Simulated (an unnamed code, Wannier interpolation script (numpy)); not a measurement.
# Strain and the Hall conductivities of LaHg, part 2 of 2

Aim: follow the Hall conductivities of LaHg as the cell is strained.

unnamed code; PBE, plane waves, spinors with spin–orbit coupling; Wannier interpolation.

So far. Step 7 (Sums over the zone): The model follows the run's bands within 1.5 eV of the Fermi energy to 15 meV r.m.s. and 68 meV at worst, inside the 50 and 400 meV that were set as limits. Step 7 (Sums over the zone): On the meshes from coarse to fine the spin Hall component z:xy at 300 K reads 369, 416 and 418 (hbar/e) S/cm. The last step changes it by under 1 %.

## (8) The state with spin–orbit coupling, the unnamed code

Level of this step: PBE plane-wave DFT on spinors with spin-orbit coupling, PAW potentials (unnamed code).

The cell is changed (axial strain +0.080, counted from the unstrained cell), and the chain is run anew.

The cell differs from the one that the last finished run ended in (a 3.785 → 3.718 Å, b 3.785 → 3.718 Å, c 3.785 → 4.173 Å).

Contents of input.yaml:

```yaml
crystal:
  lattice:
    - [3.71813573, 0.0, 0.0]
    - [0.0, 3.71813573, 0.0]
    - [0.0, 0.0, 4.17312]
  atoms:
    - { symbol: La, position: [0.5, 0.5, 0.5] }
    - { symbol: Hg, position: [0.0, 0.0, 0.0] }
kpoints:
  mp_grid: { grid: [6, 6, 5] }
  band_path:
    path:
      - [0.0, 0.0, 0.0]
      - [0.0, 0.5, 0.0]
      - [0.5, 0.5, 0.0]
      - [0.0, 0.0, 0.0]
      - [0.0, 0.0, 0.5]
      - [0.0, 0.5, 0.5]
    npoints: 15
scf:
  occupations: { method: fermi_dirac, width: 0.05 }
  n_extra_bands: 37
  max_iter: 120
hamiltonian:
  xc: pbe
magnetization:
  noncollinear: true
  spin_orbit: true
output:
  write_bands: true
  eigenvalues: true
checkpoint:
  write: ck
```

Launch:

```sh
$ dft run input.yaml --threads 4 --pin off --max-ram 9216MiB --backend cpu --events-out ev --progress --plain --runs-dir out
```

Numbers of over 12 decimals in the logs are rounded to 6 here.

What it wrote:

```text
[...]
Crystal: 2 atoms, lattice volume = 57.691 Å³
Basis set: ecut = 420 eV, 1133 PW (Γ)
Bands: 68, of which v1, the nominal top of the filled ones, is band 31 counted from 1 (30 counted from 0)
Symmetry: 16 space group operations + 16 with time reversal
[...]
k-points: 30 of 180
Projection manifold: j_resolved (fully-relativistic pseudo-atomic orbitals)
[...]
k-point 0: bands = [... 27 lower, 7.2619, 13.3821, 13.3821, 13.6024, 13.6024, 14.7466, 14.7466, 14.9353, ... 33 higher]
  k-point 1: bands = [... 27 lower, 7.2796, 12.9831, 12.9831, 13.3027, 13.3027, 14.7411, 14.7411, 14.9468, ... 33 higher]
  k-point 2: bands = [... 27 lower, 8.4502, 11.2257, 11.2257, 13.1738, 13.1738, 14.8730, 14.8730, 14.9772, ... 33 higher]
  k-point 29: bands = [... 27 lower, 10.3869, 11.4590, 11.4590, 11.9168, 11.9168, 12.1930, 12.1930, 15.0296, ... 33 higher]
[key lines of the parts left out:]
SCF converged after 9 iterations
Magnetization: |M| = 0.0000 μB,  M = (+0.0000, +0.0000, +0.0000) μB
Free energy (F): -20110.582189 eV
Fermi energy:    13.545170 eV
```

Wall time 9.4 s (4 threads of Intel Xeon Platinum 8488C (Sapphire Rapids), shared host); peak memory 0.77 GiB; 36 s of CPU time.

Numbers from this step:

```yaml
fermi_energy: 13.55 eV
```

The run, held to time reversal, converged; its Fermi energy lies at 13.55 eV on this program's zero.

## (9) Wannier functions

The Wannier step is made anew for this run.

Trial orbitals: La 6s, La 6p, La 5d, La 4f, Hg 6s, Hg 6p and Hg 5d (50 spinor functions). The windows are counted from the Fermi energy of the run before: outer to 26.4 eV above it, frozen to 3.0 eV.

input.yaml, the sections that differ from step 8:

```yaml
kpoints:
  mp_grid: { grid: [6, 6, 5] }
checkpoint:
  read: ck
output:
  wannier:
    kmesh: [4, 4, 4]
    projections:
      - { species: La, l: s, shell: 6 }
      - { species: La, l: p, shell: 6 }
      - { species: La, l: d, shell: 5 }
      - { species: La, l: f, shell: 4 }
      - { species: Hg, l: s, shell: 6 }
      - { species: Hg, l: p, shell: 6 }
      - { species: Hg, l: d, shell: 5 }
    seedname: w
    disentanglement: { window: [5.06, 40.0], frozen_window: [5.06, 16.55] }
# crystal, scf, hamiltonian, magnetization: as in step 8
```

What it wrote:

```text
[...]
Crystal: 2 atoms, lattice volume = 57.691 Å³
Basis set: ecut = 420 eV, 1133 PW (Γ)
Bands: 68, of which v1, the nominal top of the filled ones, is band 31 counted from 1 (30 counted from 0)
Symmetry: 16 space group operations + 16 with time reversal
[...]
k-points: 30 of 180
Projection manifold: j_resolved (fully-relativistic pseudo-atomic orbitals)
[...]
k-point 0: bands = [... 27 lower, 7.2620, 13.3821, 13.3821, 13.6024, 13.6024, 14.7466, 14.7466, 14.9353, ... 33 higher]
  k-point 1: bands = [... 27 lower, 7.2796, 12.9831, 12.9831, 13.3027, 13.3027, 14.7411, 14.7411, 14.9468, ... 33 higher]
  k-point 2: bands = [... 27 lower, 8.4502, 11.2257, 11.2257, 13.1738, 13.1738, 14.8730, 14.8730, 14.9772, ... 33 higher]
  k-point 29: bands = [... 27 lower, 10.3869, 11.4590, 11.4590, 11.9168, 11.9168, 12.1930, 12.1930, 15.0295, ... 33 higher]
[key lines of the parts left out:]
SCF converged after 2 iterations
Magnetization: |M| = 0.0000 μB,  M = (+0.0000, +0.0000, +0.0000) μB
Free energy (F): -20110.582189 eV
Fermi energy:    13.545166 eV
```

Run time: 14 s. Hardware: 4 threads; peak memory 0.84 GiB.

The run warns that some states missed the solver's threshold; the test on the path below shows whether that reached the model.

The run wrote the overlaps, projections and energies for the next step.

## (10) Sums over the zone

The script again builds its own model from the overlaps and sums it.

Contents of berry.in:

```
seed = w
model = projections
fermi_energy = 13.54517
temperature = 300
threads = 4
electrons = 15
meshes = 16 16 16  32 32 32  48 48 48
reduce_mesh = true
outer_window = 5.06 39.76
frozen_window = 5.06 16.55
subspace_iterations = 15
spread_steps = 150
start = atomic
broadening = 0.05
bands_file = bands.tsv
path = 0 0 0  0 0.5 0  0.5 0.5 0  0 0 0  0 0 0.5  0 0.5 0.5
check_window = 1.5
```

Launch:

```sh
$ python berry.py berry.in
```

What it wrote:

```text
Wannier interpolation of Berry-phase quantities

 bands 100, functions 50, k-points 64 (4 4 4), neighbours 6
 states in the outer window: 74 to 82; frozen: 30 to 36
 subspace: Omega_I = 50.5715 A^2 after 15 iterations; least singular value of the projections 5.54e-02; spread descent 150 steps; share on the trial orbitals 0.9908
 total spread 67.3212 A^2
   n      centre (A)                     spread (A^2)
   1    1.2531    2.7219    2.0812     2.2678
   2    1.1211    1.1110    2.0830     2.3942
   3    1.8320    1.8866    3.2119     2.0097
   4    1.8206    1.8203    3.2146     2.0217
   5    2.6897    2.4045    2.0755     2.1688
   6    2.7084    1.3016    2.0796     2.1969
[...]
sums are averaged over 32 operations of the point group (16 with time reversal)
 Fermi level of the model for 15 electrons at 300 K: 13.5754 eV (+30 meV from the typed one)

 bands on the path within 1.5 eV of the Fermi level: miss against the run's own, r.m.s. 12.9 meV, largest 79 meV (1605 levels)
 model ready after 26 s

 anomalous Hall conductivity at the Fermi level (S/cm)
   mesh            T = 0: yz          zx          xy    |  T: yz          zx          xy       seconds   points summed
   16   16   16          0.0         0.0         0.0  |         0.0         0.0         0.0       5.7      4096
   32   32   32          0.0         0.0         0.0  |         0.0         0.0         0.0       6.8      4800
   48   48   48          0.0         0.0         0.0  |         0.0         0.0         0.0      16.8     12544
 mesh 16 16 16: spin Hall z:xy x:yz y:zx     362.3     122.8      88.6; orbital    1854.3    2229.3    2953.6; Nernst   0.000   0.000   0.000
 mesh 32 32 32: spin Hall z:xy x:yz y:zx     364.6     155.0      57.8; orbital    1855.9    2233.6    2952.9; Nernst   0.000   0.000   0.000
 mesh 48 48 48: spin Hall z:xy x:yz y:zx     358.2     161.0      59.9; orbital    1862.6    2231.8    2943.8; Nernst   0.000   0.000   0.000
 largest part removed by the averaging on the shifted mesh 16 16 16 (noise of model and mesh): ahc 19, shc 26, ohc 47

 at the Fermi level, T = 300 K: states below 15.000, density of states 2.897 /eV a cell
[...]
plasma energies xx yy zz (eV):    4.630    4.630    4.435
[...]
spin Hall conductivity ((hbar/e) S/cm); rows current, columns field
   x         0.0        0.0        0.0
             0.0        0.0      161.0
             0.0      -59.9        0.0
   y         0.0        0.0     -161.0
             0.0        0.0        0.0
            59.9        0.0        0.0
   z         0.0      358.2        0.0
          -358.2        0.0        0.0
             0.0        0.0        0.0
 orbital (atom-centred) Hall conductivity ((hbar/e) S/cm); rows current, columns field
   x         0.0        0.0        0.0
             0.0        0.0     2231.8
             0.0    -2943.8        0.0
   y         0.0        0.0    -2231.8
             0.0        0.0        0.0
          2943.8        0.0        0.0
   z         0.0     1862.6        0.0
         -1862.6        0.0        0.0
             0.0        0.0        0.0
[...]
done after 56 s
```

It took 56 s on 4 threads; peak memory 0.51 GiB.

Counting electrons on the dense mesh moves the Fermi energy by +30 meV from the typed one; the mesh and smearing of the self-consistent run and the miss of the model all enter. All sums of the script use the moved value.

The model follows the run's bands within 1.5 eV of the Fermi energy to 13 meV r.m.s. and 79 meV at worst, inside the 50 and 400 meV that were set as limits.

On the meshes from coarse to fine the spin Hall component z:xy at 300 K reads 362, 365 and 358 (hbar/e) S/cm. The last step changes it by about 2 %, so at the Fermi energy the sum has settled for this model.

## (11) Side by side

| run | spin Hall conductivity ((hbar/e) S/cm) | miss along the path near the Fermi energy, r.m.s. (eV) | core-minutes |
| --- | --- | --- | --- |
| unstrained | 351 | 0.0109 | 5.6 |
| volume strain -0.060 | 418 | 0.0151 | 5.3 |
| axial strain +0.080 | 358 | 0.0129 | 5.3 |

The runs together, line z:xy. Table of spin Hall conductivity, z:xy by shift of the Fermi energy, zero at the neutral filling; values in (hbar/e) S/cm:

| shift of the Fermi energy (eV) | unstrained | volume strain -0.060 | axial strain +0.080 |
| --- | --- | --- | --- |
| -1.50 | -37.1 | -43.7 | 41.9 |
| -1.40 | -41.9 | -42.9 | 23.9 |
| -1.30 | -39.5 | -34 | 7.1 |
| -1.20 | -28.8 | -18.6 | -2.2 |
| -1.10 | -10.2 | 1.3 | -2.5 |
| -1.00 | 16.7 | 30.3 | 27 |
| -0.90 | 45.1 | 58.1 | 83.1 |
| -0.80 | 66.6 | 77.5 | 120 |
| -0.65 | 90 | 99.5 | 152 |
| -0.55 | 103 | 112 | 161 |
| -0.45 | 117 | 124 | 167 |
| -0.35 | 134 | 140 | 180 |
| -0.25 | 159 | 168 | 197 |
| -0.15 | 214 | 241 | 245 |
| -0.05 | 338 | 407 | 314 |
| 0.00 | 351 | 418 | 358 |
| 0.05 | 295 | 361 | 394 |
| 0.15 | 134 | 188 | 323 |
| 0.25 | -47.6 | -18.6 | 112 |
| 0.35 | -90.6 | -68.6 | 80.6 |
| 0.45 | -22.4 | -31.9 | 19.9 |
| 0.55 | 14.4 | 11.9 | -10.4 |
| 0.65 | -56.9 | -32.9 | -13.2 |
| 0.80 | -289 | -229 | -119 |
| 0.90 | -519 | -439 | -214 |
| 1.00 | -318 | -574 | -275 |
| 1.10 | 159 | -331 | 23.4 |
| 1.20 | 358 | 81.6 | 32.2 |
| 1.30 | 273 | 419 | -427 |
| 1.40 | 48.9 | 364 | -1029 |
| 1.50 | -790 | 233 | -1421 |

The three components z:xy, x:yz and y:zx, in (ħ/e) S/cm:

| run | z:xy | x:yz | y:zx |
| --- | --- | --- | --- |
| unstrained | 351 | 351 | 351 |
| volume strain -0.060 | 418 | 418 | 418 |
| axial strain +0.080 | 358 | 161 | 60 |

## (12) Results

```yaml
spin_hall_conductivity_z_xy_unstrained: 351 (hbar/e) S/cm
spin_hall_conductivity_z_xy_volume_strain_minus_0p060: 418 (hbar/e) S/cm
spin_hall_conductivity_z_xy_axial_strain_plus_0p080: 358 (hbar/e) S/cm
```

What this shows: The component that moves most, y:zx, spans 60 to 418 (ħ/e) S/cm over the 3 runs whose values stand, and z:xy spans 351 to 418. Atoms moved with the cell and were not relaxed. The key l_leaves_out is set in some of the runs alone, so the orbital Hall values in their logs rest on different operators. Some of the Wannier steps also ran the program's own minimisation, which adds to their cost and isn't used in the sums. Axial strain changes the main axis by the stated share at fixed volume. Only the intrinsic part is computed; wherever there are carriers, scattering adds side-jump and skew parts of either sign.

[Logs and program files are shortened in this print: banners, set-up blocks, solver, clock and traceback lines can be left out without a mark of their own.]

[Logs are printed without paths, hosts, clocks, repeated set-up lines and the standing remarks that a program may print on its own settings, such as how far it seeks lower states.]

[Hosts, paths, dates, database ids (printed as entryN), source tags and the programs' standing remarks are cut or masked in the printed files.]

[Where a cell is said to come from a database of computed structures, the database is the Materials Project.]

[Lattice constants of own cells that a recipe calls measured were typed without a cited source.]
